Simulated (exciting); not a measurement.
**Electron–core-hole interaction in the Mg K spectrum of MgSe**

How far do the exchange and direct terms reshape the Mg K edge of MgSe?

Calculated with exciting sodium; X-ray absorption, core-level Bethe-Salpeter equation, exchange and statically screened direct term, Tamm-Dancoff, all-electron LAPW+lo LDA.

This is a report of a sequence of runs, with most program output left out.

## 1. The starting structure

Symmetry: F-43m, No. 216, cubic system. Conventional cell: a = 5.938 Å, b = 5.938 Å, c = 5.938 Å, α = 90.00°, β = 90.00°, γ = 90.00°. Se has 4 Mg at 2.57 Å nearest. Nearest to Mg lie 4 Se at 2.57 Å. Farther neighbours and most contacts between anions are not listed.

Coordinates:

```xyz
2
Lattice="0.0000 2.9689 2.9689 2.9689 0.0000 2.9689 2.9689 2.9689 0.0000" Properties=species:S:1:pos:R:3 pbc="T T T"
Se    4.4534    4.4534    4.4534
Mg    0.0000    0.0000    0.0000
```

Differences between curves are given as r.m.s. difference over r.m.s. height.

## 2. Ground state

The species files are the program's own, with muffin-tin radii set in the input.

Contents of input.xml:

```
<input>
  <title>MgSe</title>
  <structure speciespath="." autormt="false" epslat="1.0e-5">
    <crystal>
      <basevect>0.0000000000 5.6104602248 5.6104602248</basevect>
      <basevect>5.6104602248 0.0000000000 5.6104602248</basevect>
      <basevect>5.6104602248 5.6104602248 0.0000000000</basevect>
    </crystal>
    <species speciesfile="Se.xml" rmt="2.300">
      <atom coord="0.7500000000 0.7500000000 0.7500000000"/>
    </species>
    <species speciesfile="Mg.xml" rmt="2.300">
      <atom coord="0.0000000000 0.0000000000 0.0000000000"/>
    </species>
  </structure>
  <groundstate do="fromscratch" xctype="LDA_PW" ngridk="4 4 4" rgkmax="7" gmaxvr="14" nempty="8" swidth="0.001" maxscl="100" epsengy="1e-5"/>
</input>
```

The run is started by

```console
$ OMP_NUM_THREADS=1 mpirun -n 4 exciting
```

Run time: 12 s. Hardware: 4 MPI ranks of Arm Neoverse V2, shared host.

The mesh shows a gap of 2.39 eV. Core levels (Dirac, from the valence top):

```
atom  level  energy (eV)
  Se  2s1/2      -1596.3
  Se  2p1/2      -1432.7
  Se  2p3/2      -1391.0
  Se  3s1/2       -204.9
  Se  3p1/2       -148.9
  Se  3p3/2       -143.0
  Mg  1s1/2      -1247.7
```

## 3. A richer basis for the empty states

Each species file gets more local orbitals, built from u and its energy derivative at 0.15 Ha and u at 0.9 Ha.

input.xml is that of step 2.

Contents of SPECIES.xml, added lines:

```
<lo l="L">  <!-- L = 0, 1, 2 -->
  <wf matchingOrder="0" trialEnergy="0.1500" searchE="false"/>
  <wf matchingOrder="1" trialEnergy="0.1500" searchE="false"/>
  <wf matchingOrder="0" trialEnergy="0.9000" searchE="false"/>
</lo>
```

The run is started by

```console
$ OMP_NUM_THREADS=1 mpirun -n 4 exciting
```

Wall time 10 s (4 MPI ranks).

Against the first ground state the total energy moves by -5 meV an atom and the gap by 0.00 eV.

## 4. Screening, kernels and BSE for Mg atom 2

The absorber has 4 Se at 2.57 Å (tetrahedral, site symmetry -43m).

Changes to input.xml since step 3:

```diff
@@ -15,3 +15,20 @@
   </structure>
-  <groundstate do="fromscratch" xctype="LDA_PW" ngridk="4 4 4" rgkmax="7" gmaxvr="14" nempty="8" swidth="0.001" maxscl="100" epsengy="1e-5"/>
+  <groundstate do="skip" xctype="LDA_PW" ngridk="4 4 4" rgkmax="7" gmaxvr="14" nempty="8" swidth="0.001" maxscl="100" epsengy="1e-5"/>
+  <xs xstype="BSE" ngridk="5 5 5" ngridq="5 5 5" vkloff="0.097 0.273 0.493" rgkmax="7" nempty="24" gqmax="3" lmaxapwwf="5" lmaxemat="2" broad="0.01654" tevout="true">
+    <energywindow intv="45.498 47.115" points="440"/>
+    <screening screentype="full" nempty="43"/>
+    <BSE xas="true" xasspecies="2" xasatom="1" xasedge="K" bsetype="singlet" nstlxas="1 20"/>
+    <qpointset>
+      <qpoint>0 0 0</qpoint>
+    </qpointset>
+    <plan>
+      <doonly task="xsgeneigvec"/>
+      <doonly task="writepmatxs"/>
+      <doonly task="scrgeneigvec"/>
+      <doonly task="scrwritepmat"/>
+      <doonly task="screen"/>
+      <doonly task="scrcoulint"/>
+      <doonly task="exccoulint"/>
+    </plan>
+  </xs>
 </input>
```

Contents of input.xml for the last start (plan only):

```
  <plan>
    <doonly task="bse"/>
  </plan>
```

The run is started by

```console
$ OMP_NUM_THREADS=1 mpirun -n 4 exciting
$ OMP_NUM_THREADS=4 exciting
```

Run time: 16 min. Hardware: 4 MPI ranks.

Wall time by task: xsgeneigvec 3.3 s, writepmatxs 6.2 s, scrgeneigvec 3.1 s, scrwritepmat 1.6 s, screen 1.9 min, scrcoulint 5.6 min, exccoulint 6.9 min, bse 54 s.

The Mg K spectrum of Mg atom 2 (energy from the Kohn–Sham onset, core level to the lowest empty state found on the meshes used, 1250.08 eV; the ground-state mesh sets it, and the shifted mesh has its lowest transition 0.45 eV above it; Im ε scaled to the maximum of the singlet run; cut below the end of the band set):

```csv
E (eV),Im ε
-4.0,0.02
-3.5,0.03
-3.0,0.03
-2.5,0.04
-2.0,0.05
-1.5,0.08
-1.0,0.12
-0.5,0.21
0.0,0.47
0.5,0.98
1.0,0.89
1.5,0.73
2.0,0.71
2.5,0.87
3.0,0.95
3.5,0.76
4.0,0.63
4.5,0.47
5.0,0.39
5.5,0.38
6.0,0.40
6.5,0.44
7.0,0.44
7.5,0.35
8.0,0.31
8.5,0.34
9.0,0.39
9.5,0.44
10.0,0.49
10.5,0.45
11.0,0.36
11.5,0.32
12.0,0.30
12.5,0.27
13.0,0.26
13.5,0.27
14.0,0.28
14.5,0.29
15.0,0.30
15.5,0.32
16.0,0.31
16.5,0.28
17.0,0.25
17.5,0.24
18.0,0.25
18.5,0.23
19.0,0.22
```

Maxima (height): 0.6 eV (1.00), 2.9 eV (0.98), 6.8 eV (0.46), 10.1 eV (0.49) and 15.6 eV (0.32).

The Hamiltonian has 5000 rows. The lowest groups of eigenvalues and the brightest ones, on the scale above (the program counts from the shifted mesh's onset, 0.45 eV higher). Core spinors bring spin-forbidden partners, so dark means forbidden by spin or by symmetry, and the shifted mesh splits states that symmetry would keep together:

```
energy (eV)  states within 10 meV  relative strength
     -0.492                     2             8.5e-4
      0.134                     2              0.025
      0.394                     2               0.76
      0.466                     2               0.78
      0.498                     2               1.00
      0.536                     2               0.40
      0.849                     4               0.57
      2.868                     2               0.44
      2.895                     2               0.39
```

## 5. Independent particles

Changes to input.xml since step 4:

```diff
@@ -19,3 +19,3 @@
     <screening screentype="full" nempty="43"/>
-    <BSE xas="true" xasspecies="2" xasatom="1" xasedge="K" bsetype="singlet" nstlxas="1 20"/>
+    <BSE xas="true" xasspecies="2" xasatom="1" xasedge="K" bsetype="IP" nstlxas="1 20"/>
     <qpointset>
@@ -24,9 +24,3 @@
     <plan>
-      <doonly task="xsgeneigvec"/>
-      <doonly task="writepmatxs"/>
-      <doonly task="scrgeneigvec"/>
-      <doonly task="scrwritepmat"/>
-      <doonly task="screen"/>
-      <doonly task="scrcoulint"/>
-      <doonly task="exccoulint"/>
+      <doonly task="bse"/>
     </plan>
```

The run is started by

```console
$ OMP_NUM_THREADS=4 exciting
```

The job ended after 1.5 s (4 threads).

Maxima (height): 5.1 eV (0.65), 7.8 eV (0.53), 11.5 eV (0.57), 16.9 eV (0.47) and 18.6 eV (0.43); 1 lower ones aren't listed. The spectrum differs from the singlet run by 68 % r.m.s. Moving the earlier curve by +4.3 eV leaves 39 %. The highest maximum lies at 5.1 eV (0.65), against 0.6 eV (1.00).

## 6. Exchange alone

Changes to input.xml since step 5:

```diff
@@ -19,3 +19,3 @@
     <screening screentype="full" nempty="43"/>
-    <BSE xas="true" xasspecies="2" xasatom="1" xasedge="K" bsetype="IP" nstlxas="1 20"/>
+    <BSE xas="true" xasspecies="2" xasatom="1" xasedge="K" bsetype="RPA" nstlxas="1 20"/>
     <qpointset>
```

The run is started by

```console
$ OMP_NUM_THREADS=4 exciting
```

Elapsed: 57 s, on 4 threads.

Maxima (height): 5.1 eV (0.65), 7.8 eV (0.52), 11.5 eV (0.57), 16.9 eV (0.47) and 18.6 eV (0.43); 1 lower ones aren't listed. The spectrum is that of the independent-particle run within 1 %.

## 7. Local-field cutoff

Changed against the first singlet run: cutoff of the kernels (bohr⁻¹) from 3 to 1.5.

Changes to input.xml since step 6:

```diff
@@ -16,6 +16,6 @@
   <groundstate do="skip" xctype="LDA_PW" ngridk="4 4 4" rgkmax="7" gmaxvr="14" nempty="8" swidth="0.001" maxscl="100" epsengy="1e-5"/>
-  <xs xstype="BSE" ngridk="5 5 5" ngridq="5 5 5" vkloff="0.097 0.273 0.493" rgkmax="7" nempty="24" gqmax="3" lmaxapwwf="5" lmaxemat="2" broad="0.01654" tevout="true">
+  <xs xstype="BSE" ngridk="5 5 5" ngridq="5 5 5" vkloff="0.097 0.273 0.493" rgkmax="7" nempty="24" gqmax="1.5" lmaxapwwf="5" lmaxemat="2" broad="0.01654" tevout="true">
     <energywindow intv="45.498 47.115" points="440"/>
     <screening screentype="full" nempty="43"/>
-    <BSE xas="true" xasspecies="2" xasatom="1" xasedge="K" bsetype="RPA" nstlxas="1 20"/>
+    <BSE xas="true" xasspecies="2" xasatom="1" xasedge="K" bsetype="singlet" nstlxas="1 20"/>
     <qpointset>
@@ -24,3 +24,6 @@
     <plan>
-      <doonly task="bse"/>
+      <doonly task="xsgeneigvec"/>
+      <doonly task="screen"/>
+      <doonly task="scrcoulint"/>
+      <doonly task="exccoulint"/>
     </plan>
```

Contents of input.xml for the last start (plan only):

```
  <plan>
    <doonly task="bse"/>
  </plan>
```

The run is started by

```console
$ OMP_NUM_THREADS=1 mpirun -n 4 exciting
$ OMP_NUM_THREADS=4 exciting
```

Run time: 3.3 min. Hardware: 4 MPI ranks.

Wall time by task: xsgeneigvec 3 s, screen 25 s, scrcoulint 75 s, exccoulint 37 s, bse 53 s.

These settings are cheaper. The spectrum differs from the singlet run by 7 % r.m.s. The highest maximum lies at 0.6 eV (1.10), against 0.6 eV (1.00). The kernels miss the short-range part of the Coulomb interaction, its components above their cutoff.

```
E (eV)  first run  this run
  -4.0       0.02      0.02
  -3.0       0.03      0.03
  -2.0       0.05      0.06
  -1.0       0.12      0.12
   0.0       0.47      0.51
   1.0       0.89      0.98
   2.0       0.71      0.77
   3.0       0.95      0.91
   4.0       0.63      0.58
   5.0       0.39      0.37
   6.0       0.40      0.37
   7.0       0.44      0.42
   8.0       0.31      0.30
   9.0       0.39      0.38
  10.0       0.49      0.45
  11.0       0.36      0.34
  12.0       0.30      0.28
  13.0       0.26      0.25
  14.0       0.28      0.27
  15.0       0.30      0.29
  16.0       0.31      0.31
  17.0       0.25      0.26
  18.0       0.25      0.25
  19.0       0.22      0.22
```

## 8. The levels of theory side by side

| level | curve passes 0.15 (eV) | highest maximum (eV) | its height |
| --- | --- | --- | --- |
| IP | 1.6 | 5.1 | 0.65 |
| RPA | 1.6 | 5.1 | 0.65 |
| singlet | -0.7 | 0.6 | 1.00 |

```
E (eV)    IP   RPA  singlet
  -4.0  0.01  0.01     0.02
  -3.0  0.01  0.01     0.03
  -2.0  0.01  0.01     0.05
  -1.0  0.02  0.02     0.12
   0.0  0.03  0.03     0.47
   1.0  0.08  0.08     0.89
   2.0  0.21  0.21     0.71
   3.0  0.22  0.22     0.95
   4.0  0.38  0.37     0.63
   5.0  0.65  0.65     0.39
   6.0  0.48  0.48     0.40
   7.0  0.41  0.41     0.44
   8.0  0.51  0.51     0.31
   9.0  0.37  0.37     0.39
  10.0  0.35  0.35     0.49
  11.0  0.47  0.47     0.36
  12.0  0.54  0.54     0.30
  13.0  0.46  0.47     0.26
  14.0  0.39  0.39     0.28
  15.0  0.38  0.38     0.30
  16.0  0.41  0.41     0.31
  17.0  0.47  0.47     0.25
  18.0  0.41  0.41     0.25
  19.0  0.42  0.42     0.22
```

## 9. Results

| Quantity | Value |
| --- | --- |
| absorber and edge | Mg K, atom 2 |
| surroundings | 4 Se at 2.57 Å (tetrahedral, site symmetry -43m) |
| first bright state | 0.39 eV from the Kohn–Sham onset, on this mesh |
| highest maximum | 0.6 eV |
| cost of the BSE run | 16 min on 4 MPI ranks of Arm Neoverse V2, shared host; the last task ran on as many threads |

In words: Is a core exciton bound? Undecided on this mesh: the first bright state (over 5 % of the brightest) lies at 0.39 eV from the Kohn–Sham onset and at -0.06 eV from the lowest bare transition of its own mesh; weaker or dark states reach down to -0.49 eV. Exchange alone changes the independent-particle spectrum by 0.3 % r.m.s. With 125 k points the binding energies are rough. Exchange and the short-range direct term aren't converged in the kernel cutoff. The zero comes from the unshifted 4×4×4 ground-state mesh; it is exact only where the band minimum lies on that mesh. The Kohn–Sham onset, 1250 eV, is no photon energy (tabulated edge of the element: 1303 eV): the scale needs a rigid shift. Bands and screening come from semilocal DFT, whose small gap overscreens. Vibrations and energy-dependent lifetimes are left out. The structure is a Materials Project entry, computed there, and may be a hypothetical form.

[Logs are printed without paths, hosts, clocks, repeated set-up lines and the standing remarks that a program may print on its own settings, such as how far it seeks lower states.]

[Hosts, paths, dates, database ids (printed as entryN), source tags and the programs' standing remarks are cut or masked in the printed files.]
